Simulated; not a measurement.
# Bi_Al in AlN (P6_3mc), charge +1

Aim: the structure, spin and electronic states of Bi_Al in AlN (P6_3mc) with charge +1. The model is a cell of 72 host atoms with 1 Al taken out and 1 Bi put in.

Calculated with an electronic-structure code; plane-wave PAW DFT, r2SCAN; relaxation and single points of a defect supercell at fixed charge in a uniform background.

### 1. The starting structure

The cell holds 72 atoms: 35 Al, 36 N and 1 Bi. Cell: a = 9.320 Å, b = 9.320 Å, c = 9.956 Å, α = 90.0°, β = 90.0°, γ = 120.0°. It derives from AlN (space group P6_3mc). Nearest the centre at fractional (0.444, 0.556, 0.500): Bi34 at 0.00 Å, N11 at 1.89 Å, N43 at 1.89 Å, N35 at 1.89 Å, N40 at 1.90 Å, Al9 at 3.07 Å, Al13 at 3.07 Å, Al41 at 3.07 Å. The cell carries charge +1.

Structure file:

```xyz
72
Lattice="9.3196 0.0000 0.0000 -4.6598 8.0710 0.0000 0.0000 0.0000 9.9565" Properties=species:S:1:pos:R:3 pbc="T T T"
Al    1.5533    0.8968    2.4852
Al    0.0000    1.7936    4.9743
N     1.5533    0.8968    4.3848
N     0.0000    1.7936    1.8957
Al    1.5533    0.8968    7.4634
Al    0.0000    1.7936    9.9525
N     1.5533    0.8968    9.3631
N     0.0000    1.7936    6.8739
Al    0.0000    3.5871    2.4852
Al   -1.5533    4.4839    4.9743
N     0.0000    3.5871    4.3848
N    -1.5533    4.4839    1.8957
Al    0.0000    3.5871    7.4634
Al   -1.5533    4.4839    9.9525
N     0.0000    3.5871    9.3631
N    -1.5533    4.4839    6.8739
Al   -1.5533    6.2774    2.4852
Al   -3.1065    7.1742    4.9743
N    -1.5533    6.2774    4.3848
N    -3.1065    7.1742    1.8957
Al   -1.5533    6.2774    7.4634
Al   -3.1065    7.1742    9.9525
N    -1.5533    6.2774    9.3631
N    -3.1065    7.1742    6.8739
Al    4.6598    0.8968    2.4852
Al    3.1065    1.7936    4.9743
N     4.6598    0.8968    4.3848
N     3.1065    1.7936    1.8957
Al    4.6598    0.8968    7.4634
Al    3.1065    1.7936    9.9525
N     4.6598    0.8968    9.3631
N     3.1065    1.7936    6.8739
Al    3.1065    3.5871    2.4852
Bi    1.5533    4.4839    4.9743
N     3.1065    3.5871    4.3848
N     1.5533    4.4839    1.8957
Al    3.1065    3.5871    7.4634
Al    1.5533    4.4839    9.9525
N     3.1065    3.5871    9.3631
N     1.5533    4.4839    6.8739
Al    1.5533    6.2774    2.4852
Al    0.0000    7.1742    4.9743
N     1.5533    6.2774    4.3848
N     0.0000    7.1742    1.8957
Al    1.5533    6.2774    7.4634
Al    0.0000    7.1742    9.9525
N     1.5533    6.2774    9.3631
N     0.0000    7.1742    6.8739
Al    7.7663    0.8968    2.4852
Al    6.2130    1.7936    4.9743
N     7.7663    0.8968    4.3848
N     6.2130    1.7936    1.8957
Al    7.7663    0.8968    7.4634
Al    6.2130    1.7936    9.9525
N     7.7663    0.8968    9.3631
N     6.2130    1.7936    6.8739
Al    6.2130    3.5871    2.4852
Al    4.6598    4.4839    4.9743
N     6.2130    3.5871    4.3848
N     4.6598    4.4839    1.8957
Al    6.2130    3.5871    7.4634
Al    4.6598    4.4839    9.9525
N     6.2130    3.5871    9.3631
N     4.6598    4.4839    6.8739
Al    4.6598    6.2774    2.4852
Al    3.1065    7.1742    4.9743
N     4.6598    6.2774    4.3848
N     3.1065    7.1742    1.8957
Al    4.6598    6.2774    7.4634
Al    3.1065    7.1742    9.9525
N     4.6598    6.2774    9.3631
N     3.1065    7.1742    6.8739
```

Screening for the image-charge correction: ε∞ = (4.49, 4.49, 4.72), ε0 = (8.15, 8.15, 9.65), computed on the host (DFPT, PBEsol, on the r2SCAN cell), and a cell off the functional's own equilibrium shifts the ionic part.

The cell's shortest repeat is 9.3 Å.

The total moment is held at 1 μB.

### 2. Geometry, r2SCAN

Each atom starts 0.05 Å or so off its site in a random direction: a symmetric start keeps its symmetry, and would miss off-centre moves and Jahn–Teller distortions. Forces are taken at one point at (¼, ¼, ¼). The cell holds 1 electron fewer than the neutral one, with a uniform background that keeps it neutral on the whole. The electron count is odd, so at least one spin is unpaired; this run locks the moment at 1 μB.

Input file qp1_M1.relax/input.yaml:

```yaml
crystal:
  lattice:
    - [3.10652185, 3.0e-08, 0.0]
    - [-1.55326095, 2.69032682, 0.0]
    - [0.0, 0.0, 4.97823886]
  atoms:
    - { symbol: Al, position: [0.66666667, 0.33333333, 0.49920333] }
    - { symbol: Al, position: [0.33333333, 0.66666667, 0.99920333] }
    - { symbol: "N", position: [0.66666667, 0.33333333, 0.88079667] }
    - { symbol: "N", position: [0.33333333, 0.66666667, 0.38079667] }
  supercell: [3, 3, 2]
  defects: [{ substitution: { at: 33, symbol: Bi } }]
total_charge: 1
basis:
  ecutwfc: 500
  xc_grid: 2
hamiltonian:
  xc: r2scan
  pseudopotentials: { kind: paw, paw: { folder: soft_1 } }
kpoints:
  mp_grid: { grid: [1, 1, 1], shift: [0.25, 0.25, 0.25] }
magnetization:
  spin_polarized: true
  initial_magnetization: 1
  spin_locking: { lock_magnetization: hard }
scf:
  occupations: { method: fixed }
  max_iter: 100
output:
  forces: true
  charged_corrections: { epsilon: [4.49, 4.49, 4.72], static_epsilon: [8.15, 8.15, 9.65] }
relax:
  f_tol: 0.02
  max_steps: 80
  random_displacement: { amplitude: 0.05, seed: 2000 }
checkpoint:
  write: "../qp1_M1.relax.run"
  compress: false
  write_wavefunctions: true
  write_every: 100000
```

Launch:

```
$ dft run input.yaml --threads 4 --pin off --max-ram 7536MiB --backend cpu --events-out ev --progress --plain --runs-dir out
```

Numbers of over 12 decimals in the logs are rounded to 6 here.

Output:

```text
[... repeated set-up lines and file paths are left out, and long positions are rounded to six places ...]
Warning: This run holds its total moment fixed (magnetization.spin_locking.lock_magnetization: hard) and mixes its density by anderson or broyden (scf.mixing.algorithm, typed or taken by auto). [...]
Engine: dft, aarch64-unknown-linux-gnu
Pseudopotentials: kind: paw
Pseudopotential: Al, paw, valence charge 3, recommended cutoff 500 eV (meta_gga), soft_1/Al.paw
Pseudopotential: N, paw, valence charge 5, recommended cutoff 500 eV (meta_gga), soft_1/N.paw
Pseudopotential: Bi, paw, valence charge 15, recommended cutoff 500 eV (meta_gga), soft_1/Bi.paw
Functional definition: r2SCAN
  parameter k0 = 0.174
  parameter k1 = 0.065
  parameter a1 = 4.9479
  exchange = r2scan_x(k0 = k0, k1 = k1, a1 = a1)
  correlation = r2scan_c
Crystal: 72 atoms, lattice volume = 748.907 Å³
Basis set: ecut = 500 eV, 18913 PW (Γ), exchange–correlation on 144×144×150 points (8 copies of the dense FFT grid, shifted against one another)
Bands: 222, of which v1, the nominal top of the filled ones, is band 150 counted from 1 (149 counted from 0)
Symmetry: 1 space group operations
k-points: 1
Non-local potential: Al, projectors of the file, l = 0: 2, l = 1: 2, l = 2: 1
Non-local potential: N, projectors of the file, l = 0: 2, l = 1: 2, l = 2: 1
Non-local potential: Bi, projectors of the file, l = 0: 2, l = 1: 2, l = 2: 2, l = 3: 1
PAW form: soft (Blöchl's): semilocal exchange-correlation on the pseudo side does not see the compensation charge
PAW frozen core: Al, regenerated for the run's functional (the file was generated under x = pbe(κ = 0.804, μ = 0.219515), c = pbe(β = 0.066725))
PAW frozen core: N, regenerated for the run's functional (the file was generated under x = pbe(κ = 0.804, μ = 0.219515), c = pbe(β = 0.066725))
PAW frozen core: Bi, regenerated for the run's functional (the file was generated under x = pbe(κ = 0.804, μ = 0.219515), c = pbe(β = 0.066725))
PAW one-centre angular grid: Al, 302 points (default); XC on 160 Gauss nodes
PAW one-centre angular grid: N, 302 points (default); XC on 160 Gauss nodes
PAW one-centre angular grid: Bi, 590 points (default); XC on 160 Gauss nodes
Initial density: superposition of atomic densities (chi_scale 0.1, normalization cell, long waves kept (reshape's long-wave potential 0.04 eV rms))
Starting moments: Σ|m| = 1 μB on 72 of 72 sites
Initial wavefunctions: pseudopotential atomic-orbital guess
Functional: x = r2scan, c = r2scan; τ floored in thin density (d = 2e-4 eV/Å³)
SCF iter   1: F=—  HF=-45335.873116 eV  |F-HF|=—  |Δ(HF+E_count)|=         —  Δρ=7.01e-2 (↑7.01e-2 ↓6.99e-2)  dr2=1.81e2  dr2_τ=5.11e0  dr2_m=1.00e-1  M=1.000 μB ∫|m|=1.011 μB  β_m=1.20  ethr=3.10e-3  ⟨swp⟩=5.0  Hψ=1512  notcnv=0  defer=134
preconditioner: auto → Resta (q_TF=auto, 2.341 Å⁻¹)  ε∞=3.3  [insulator: Δε(μ)=1.313 eV  Ē_g=15.332 eV  n_scr=162 (ndim 8)  ℏωp=23.1 eV  f_vac=0.000  ε∞_Penn≈3.3]
spin=Collinear: Resta preconditioning applied to the charge; magnetization (m = ρ↑ − ρ↓) channel mixes plain (no charge-response kernel on spin).
SCF iter   2: F=—  HF=-45299.086752 eV  |F-HF|=—  |Δ(HF+E_count)|=    3.68e1  Δρ=3.59e-2 (↑3.59e-2 ↓3.56e-2)  dr2=4.80e1  dr2_τ=4.08e-1  dr2_m=3.35e-3  M=1.000 μB ∫|m|=1.121 μB  β_m=1.20  ethr=3.10e-3  ⟨swp⟩=3.0  Hψ=763  notcnv=0  defer=140  κ⁻¹=1.0e0(r=1)
SCF iter   3: F=—  HF=-45293.989816 eV  |F-HF|=—  |Δ(HF+E_count)|=    5.10e0  Δρ=1.77e-2 (↑1.77e-2 ↓1.77e-2)  dr2=5.86e0  dr2_τ=6.09e-2  dr2_m=1.23e-3  M=1.000 μB ∫|m|=1.169 μB  β_m=1.20  ethr=3.10e-3  ⟨swp⟩=3.0  Hψ=767  notcnv=0  defer=139  κ⁻¹=5.9e-2(r=2)
SCF iter   4: F=—  HF=-45294.600491 eV  |F-HF|=—  |Δ(HF+E_count)|=   6.11e-1  Δρ=1.18e-2 (↑1.18e-2 ↓1.18e-2)  dr2=2.13e0  dr2_τ=3.07e-2  dr2_m=1.84e-4  M=1.000 μB ∫|m|=1.153 μB  β_m=1.20  ethr=1.96e-3  ⟨swp⟩=2.0  Hψ=464  notcnv=0  defer=141  κ⁻¹=5.6e-3(r=3)
SCF iter   5: F=—  HF=-45294.770777 eV  |F-HF|=—  |Δ(HF+E_count)|=   1.70e-1  Δρ=1.41e-3 (↑1.29e-3 ↓1.41e-3)  dr2=2.92e-2  dr2_τ=1.05e-3  dr2_m=5.64e-4  M=1.000 μB ∫|m|=1.136 μB  β_m=1.20  ethr=7.11e-4  ⟨swp⟩=3.0  Hψ=319  notcnv=0  defer=141  κ⁻¹=7.3e-5(r=4)
SCF iter   6: F=—  HF=-45294.774799 eV  |F-HF|=—  |Δ(HF+E_count)|=   4.02e-3  Δρ=8.67e-4 (↑8.67e-4 ↓8.25e-4)  dr2=1.12e-2  dr2_τ=2.04e-4  dr2_m=1.17e-4  M=1.000 μB ∫|m|=1.145 μB  β_m=1.20  ethr=9.75e-6  ⟨swp⟩=3.0  Hψ=607  notcnv=0  defer=141  κ⁻¹=5.0e-5(r=5)
SCF iter   7: F=—  HF=-45294.775961 eV  |F-HF|=—  |Δ(HF+E_count)|=   1.16e-3  Δρ=3.08e-4 (↑2.89e-4 ↓3.08e-4)  dr2=1.52e-3  dr2_τ=2.71e-5  dr2_m=4.33e-5  M=1.000 μB ∫|m|=1.148 μB  β_m=1.20  ethr=3.76e-6  ⟨swp⟩=3.0  Hψ=606  notcnv=0  defer=141  κ⁻¹=1.2e-5(r=6)
SCF iter   8: F=—  HF=-45294.775976 eV  |F-HF|=—  |Δ(HF+E_count)|=   1.57e-5  Δρ=9.34e-5 (↑8.94e-5 ↓9.34e-5)  dr2=2.54e-4  dr2_τ=2.95e-6  dr2_m=6.03e-7  M=1.000 μB ∫|m|=1.144 μB  β_m=1.20  ethr=5.09e-7  ⟨swp⟩=2.0  Hψ=737  notcnv=0  defer=141  κ⁻¹=1.5e-6(r=7)
SCF iter   9: F=—  HF=-45294.775949 eV  |F-HF|=—  |Δ(HF+E_count)|=   2.72e-5  Δρ=4.61e-5 (↑4.61e-5 ↓4.29e-5)  dr2=5.64e-5  dr2_τ=1.35e-6  dr2_m=4.58e-7  M=1.000 μB ∫|m|=1.144 μB  β_m=1.20  ethr=8.50e-8  ⟨swp⟩=2.0  Hψ=574  notcnv=0  defer=141  κ⁻¹=2.7e-7(r=8)
SCF iter  10: F=—  HF=-45294.775941 eV  |F-HF|=—  |Δ(HF+E_count)|=   8.53e-6  Δρ=2.07e-5 (↑2.02e-5 ↓2.07e-5)  dr2=8.20e-6  dr2_τ=1.95e-7  dr2_m=7.49e-8  M=1.000 μB ∫|m|=1.144 μB  β_m=1.20  ethr=3.34e-9  ⟨swp⟩=3.0  Hψ=1297  notcnv=0  κ⁻¹=2.4e-7(r=8)
SCF iter  11: F=-45294.775939 eV  HF=-45294.775939 eV  |F-HF|=5.72e-8  |Δ(HF+E_count)|=   1.36e-6  Δρ=9.61e-6 (↑9.18e-6 ↓9.61e-6)  dr2=1.36e-6  dr2_τ=4.08e-8  dr2_m=1.70e-8  M=1.000 μB ∫|m|=1.144 μB  ethr=2.74e-9  ⟨swp⟩=3.5  Hψ=1045  notcnv=0
SCF 1 converged in 11 iterations: F = -45294.775939 eV  dr2 = 1.36e-6
  greatest PAW one-centre occupation: 0.990 electrons in one spin orbital (limit 2), on the Bi atom at site 33 (counted from 0), in its partial waves of l = 2
relax step   1: F+E_penalty+E_count = -45294.77593934 eV  Δ(F+E_penalty+E_count) = +0.000e0 eV  max|allowed force component| = 8.592e0 eV/Å  Δτ_max = 0.0000 Å  (11 SCF iters, dr2 threshold 1.00e-5 eV, accepted)
[... the SCF cycles and remarks between the steps are left out from here to the last step ...]
relax step   2: F+E_penalty+E_count = -45300.04267064 eV  Δ(F+E_penalty+E_count) = -5.267e0 eV  max|allowed force component| = 2.075e0 eV/Å  Δτ_max = 0.1918 Å  (8 SCF iters, dr2 threshold 1.00e-4 eV, accepted)
[...]
SCF iter   2: F=—  HF=-45301.166408 eV  |F-HF|=—  |Δ(HF+E_count)|=   6.65e-5  Δρ=1.06e-4 (↑1.06e-4 ↓1.06e-4)  dr2=3.91e-4  dr2_τ=8.92e-7  dr2_m=1.86e-7  M=1.000 μB ∫|m|=1.258 μB  β_m=1.20  ethr=2.32e-7  ⟨swp⟩=2.5  Hψ=607  notcnv=0  defer=138  κ⁻¹=1.0e0(r=1)
SCF iter   3: F=—  HF=-45301.166304 eV  |F-HF|=—  |Δ(HF+E_count)|=   1.04e-4  Δρ=5.03e-5 (↑4.94e-5 ↓5.03e-5)  dr2=7.90e-5  dr2_τ=4.04e-7  dr2_m=1.95e-7  M=1.000 μB ∫|m|=1.258 μB  β_m=1.20  ethr=1.31e-7  ⟨swp⟩=2.5  Hψ=580  notcnv=0  defer=133  κ⁻¹=1.5e-1(r=2)
SCF iter   4: F=—  HF=-45301.165762 eV  |F-HF|=—  |Δ(HF+E_count)|=   5.42e-4  Δρ=2.01e-5 (↑1.94e-5 ↓2.01e-5)  dr2=5.35e-6  dr2_τ=6.08e-8  dr2_m=6.76e-8  M=1.000 μB ∫|m|=1.258 μB  β_m=1.20  ethr=2.64e-8  ⟨swp⟩=2.0  Hψ=569  notcnv=0  defer=133  κ⁻¹=2.5e-3(r=3)
SCF iter   5: F=—  HF=-45301.165763 eV  |F-HF|=—  |Δ(HF+E_count)|=   1.07e-6  Δρ=1.13e-5 (↑1.13e-5 ↓1.12e-5)  dr2=1.72e-6  dr2_τ=1.97e-8  dr2_m=2.09e-8  M=1.000 μB ∫|m|=1.258 μB  β_m=1.20  ethr=1.79e-9  ⟨swp⟩=2.0  Hψ=451  notcnv=0  defer=133  κ⁻¹=1.2e-3(r=4)
SCF iter   6: F=—  HF=-45301.165764 eV  |F-HF|=—  |Δ(HF+E_count)|=   4.78e-7  Δρ=3.03e-6 (↑2.90e-6 ↓3.03e-6)  dr2=1.36e-7  dr2_τ=3.11e-9  dr2_m=4.45e-9  M=1.000 μB ∫|m|=1.258 μB  β_m=1.20  ethr=5.76e-10  ⟨swp⟩=3.0  Hψ=605  notcnv=0  defer=133  κ⁻¹=2.3e-4(r=5)
SCF iter   7: F=-45301.165764 eV  HF=-45301.165764 eV  |F-HF|=2.29e-8  |Δ(HF+E_count)|=   8.79e-8  Δρ=1.14e-6 (↑1.09e-6 ↓1.14e-6)  dr2=1.52e-8  dr2_τ=3.26e-10  dr2_m=1.70e-10  M=1.000 μB ∫|m|=1.258 μB  ethr=3.34e-11  ⟨swp⟩=3.5  Hψ=1051  notcnv=0
SCF 7 converged in 7 iterations: F = -45301.165764 eV  dr2 = 1.52e-8
relax step   7: F+E_penalty+E_count = -45301.16576408 eV  Δ(F+E_penalty+E_count) = -6.977e-4 eV  max|allowed force component| = 5.492e-3 eV/Å  Δτ_max = 0.0035 Å  (7 SCF iters, accepted)
NSCF: frozen V_eff on 1 k-points
the band table was solved once a step of the walk had ended and its energy, with any forces and stress, was formed, with the checks that follow a solve (2448 applications of the Hamiltonian). They found nothing against the state; [...]
iter 1 solved again at ethr=5.10e-12 eV; its pass at ethr=3.10e-3 eV (dr2=1.53e-8 eV) is discarded
SCF iter   1: F=—  HF=-45301.165764 eV  |F-HF|=—  |Δ(HF+E_count)|=         —  Δρ=1.14e-6 (↑1.09e-6 ↓1.14e-6)  dr2=1.52e-8  dr2_τ=3.25e-10  dr2_m=1.71e-10  M=1.000 μB ∫|m|=1.258 μB  β_m=1.20  ethr=5.10e-12  ⟨swp⟩=1.0  Hψ=1238  notcnv=0
SCF iter   2: F=-45301.165764 eV  HF=-45301.165764 eV  |F-HF|=1.35e-8  |Δ(HF+E_count)|=   1.17e-8  Δρ=8.24e-7 (↑8.19e-7 ↓8.24e-7)  dr2=8.40e-9  dr2_τ=1.63e-10  dr2_m=8.68e-12  M=1.000 μB ∫|m|=1.258 μB  ethr=5.08e-12  ⟨swp⟩=2.0  Hψ=751  notcnv=0
SCF 8 converged in 2 iterations: F = -45301.165764 eV  dr2 = 8.40e-9
NSCF: frozen V_eff on 1 k-points
the band table was solved once a step of the walk had ended and its energy, with any forces and stress, was formed, with the checks that follow a solve (1571 applications of the Hamiltonian). They found nothing against the state; [...]
SCF converged after 2 iterations
Stability not checked: this state was not tested for a lower state beside it, because the mixer in use, unlike msr1, does not test its closes by its own steps (another_mixer; see scf.mixing.algorithm and scf.lower_state_search)
Magnetization: 1.0000 μB (150.0000 up, 149.0000 down)
Absolute magnetization: 1.2522 μB (∫|ρ↑−ρ↓|, with the PAW one-centre terms)
Spin contamination: 0.0083 ħ² per cell (⟨S²⟩ above its minimum at these occupations)
Per-site moments (μB) at R_I (Å): [(6.634956965639031e-5, 0.774453), (-0.000582664, 0.763342), (-0.00100253, 0.775795), [... 69 left out ...]
Free energy (F): -45301.165764 eV
Harris-Foulkes:  -45301.165764 eV  (|F-HF|=1.35e-8)
Internal energy: -45301.165764 eV  (E = F + TS)
E sigma→0 (E₀):  -45301.165764 eV
Fermi energy:    9.184294 (↑ 9.184294, ↓ 7.067620) eV
--- Per-component energies (eV) ---
  E_band       = 356.332666
  E_kinetic    = 5911.040772
  E_local      = -9145.955040  (includes V_loc(G=0)·N_el)
  E_nonlocal   = 1974.626065
  E_hartree    = 3459.013196
  E_xc         = -3568.066384
  E_vxc        = -4347.512962  (∫ρ·V_xc dr)
  E_paw        = -31994.278581  (= ΣΔE_a)
  E_vpaw       = -1187.504222  (= ΣTr[D̂ρ^β])
  E_aug_tail   = 0.000520  (compensation charges beyond the density's cutoff)
  E_vtau       = 233.611126  (kinetic-family band-sum trace: ∫τ·v_τ [+ j·A + Jᵃ·Aᵃ] dr)
  E_ewald      = -11935.253557
  E_core_change = -2.292755  (= ΣΔE_core)
  E_smearing   = -0.000000  (= −TS)
  E_closure    = 0.000000  (closes the sum)
  E_deformation_potential = 17.595920  (in the stress; not in F)
  Σ components = -45301.165764   (vs F -45301.165764, Δ=0.00e0)
--- Forces (eV/Å), atoms counted from 1 ---
  atom   1  Al     0.00070454    -0.00028559    -0.00024803
  atom   2  Al     0.00016240    -0.00119271    -0.00083784
  [... 6 atoms left out ...]
  atom   9  Al    -0.00001400    -0.00008071     0.00214747
  [... 1 atom left out ...]
  atom  11  N     -0.00466955    -0.00149655    -0.00467987
  [... 1 atom left out ...]
  atom  13  Al    -0.00207292    -0.00267793     0.00330682
  [... 20 atoms left out ...]
  atom  34  Bi     0.00384643     0.00237453    -0.00591564
  atom  35  N     -0.00086706     0.00434521     0.00203794
  [... 1 atom left out ...]
  atom  37  Al     0.00194461    -0.00136869    -0.00050744
  [... 2 atoms left out ...]
  atom  40  N      0.00129618     0.00159043     0.00112452
  atom  41  Al     0.00028557     0.00109392     0.00010383
  [... 1 atom left out ...]
  atom  43  N      0.00254290    -0.00289318     0.00301488
  [... 1 atom left out ...]
  atom  45  Al     0.00075508     0.00108295    -0.00029454
  [... 27 atoms left out ...]
  max |Σ_I F_I| component: 3.09e-2 eV/Å
--- Charged-cell corrections in eV (Makov–Payne, q = +1.000 e, ε = [8.150, 8.150, 9.650]) ---
  F (periodic)     = -45301.165764  (uncorrected; the corrections below are reported, never added to it)
  E_corr1          = +0.262777  (monopole, q²α_M/2ε̄L, of the cell on which ε is isotropic)
  F Makov-Payne    = -45300.902987  (F + E_corr1; no measured alignment; for a localised charge, not one spread in a band: unchecked)
  no potential alignment in this run, which stands beside a crystal: run the host's input off dft write-host-input, and read the two finished runs by dft place-levels (neither reads a slab, a wire or a sheet, whose cell leaves a vacuum)
--- Band table (eV) ---
  k-point 0 ↑: bands = ["-15.3523", "-15.3467", "-15.3102", "-15.1947", [... 214 left out ...] "18.2479", "18.3387", "18.4001", "18.4907"]
  k-point 0 ↓: bands = ["-15.2618", "-15.2548", "-15.2298", "-15.0950", [... 214 left out ...] "18.2614", "18.3495", "18.4286", "18.5410"]
--- Relaxed structure (7 steps of the walk, 7 accepted, 0 SCFs on fresh bases) ---
  F+E_penalty+E_count = -45301.16576408 eV   max|allowed force component| = 5.492e-3 eV/Å
  atoms:
    - { symbol: Al, position: [0.221728, 0.110234, 0.249160] }
    - { symbol: Al, position: [0.104718, 0.215123, 0.500433] }
    [... 6 atoms left out ...]
    - { symbol: Al, position: [0.215871, 0.441070, 0.239606] }
    [... 1 atom left out ...]
    - { symbol: N, position: [0.191388, 0.428646, 0.429039] }
    [... 1 atom left out ...]
    - { symbol: Al, position: [0.214994, 0.440643, 0.760025] }
    [... 20 atoms left out ...]
    - { symbol: Bi, position: [0.443552, 0.556268, 0.501401] }
    - { symbol: N, position: [0.569144, 0.430500, 0.429508] }
    [... 1 atom left out ...]
    - { symbol: Al, position: [0.558847, 0.440790, 0.759931] }
    [... 2 atoms left out ...]
    - { symbol: N, position: [0.444388, 0.555202, 0.723540] }
    - { symbol: Al, position: [0.558642, 0.783868, 0.239556] }
    [... 1 atom left out ...]
    - { symbol: N, position: [0.571096, 0.808476, 0.428919] }
    [... 1 atom left out ...]
    - { symbol: Al, position: [0.558999, 0.784652, 0.760052] }
    [... 27 atoms left out ...]
```

It took 2.9 min on 4 threads of Arm Neoverse V2, shared host; peak memory 2.7 GiB.

Step by step:

```
step  energy less that of the first step (eV)  largest force component (eV/Å)
   1                                   0.0000                          8.5922
   2                                  -5.2667                          2.0749
   3                                  -6.3727                          0.1998
   4                                  -6.3854                          0.1228
   5                                  -6.3880                          0.0591
   6                                  -6.3891                          0.0264
   7                                  -6.3898                          0.0055
```

The atoms that moved most (Å, from the sites as typed, ahead of the random displacement, the mean shift of all atoms taken out):

```
atom      dx      dy      dz  length
 N40   0.002  -0.002   0.328   0.328
 N43   0.003   0.249  -0.116   0.275
 N11  -0.213  -0.126  -0.115   0.273
 N35   0.193  -0.111  -0.110   0.248
Al45   0.001   0.057   0.102   0.117
Al13  -0.049  -0.030   0.102   0.117
Al37   0.049  -0.028   0.101   0.116
Al41   0.002   0.050  -0.102   0.114
```

The largest force component ends at 0.0055 eV/Å, within the tolerance of 0.02 eV/Å. The energy fell by 6.39 eV, counted from the randomly displaced start.

Neighbours of Bi34 at the end:

```
atom  distance (Å)
 N35         2.151
 N11         2.159
 N43         2.160
 N40         2.212
 N36         3.060
Al42         3.157
Al10         3.158
Al45         3.167
Al13         3.168
Al66         3.168
 Al2         3.169
Al58         3.173
Al26         3.173
Al37         3.177
 Al9         3.189
Al41         3.189
```

(Part 1 of 2 ends here.)

[Logs are printed without paths, hosts, clocks, repeated set-up lines and the standing remarks that a program may print on its own settings, such as how far it seeks lower states.]

[Hosts, paths, dates, database ids (printed as entryN), source tags and the programs' standing remarks are cut or masked in the printed files.]

[A defect's name tells the site on which it was built; relaxed atoms can leave that site.]

[For some hosts the program warned that the k-mesh of the response run may be too coarse for force constants and the static dielectric constant; such warnings are not shown here.]
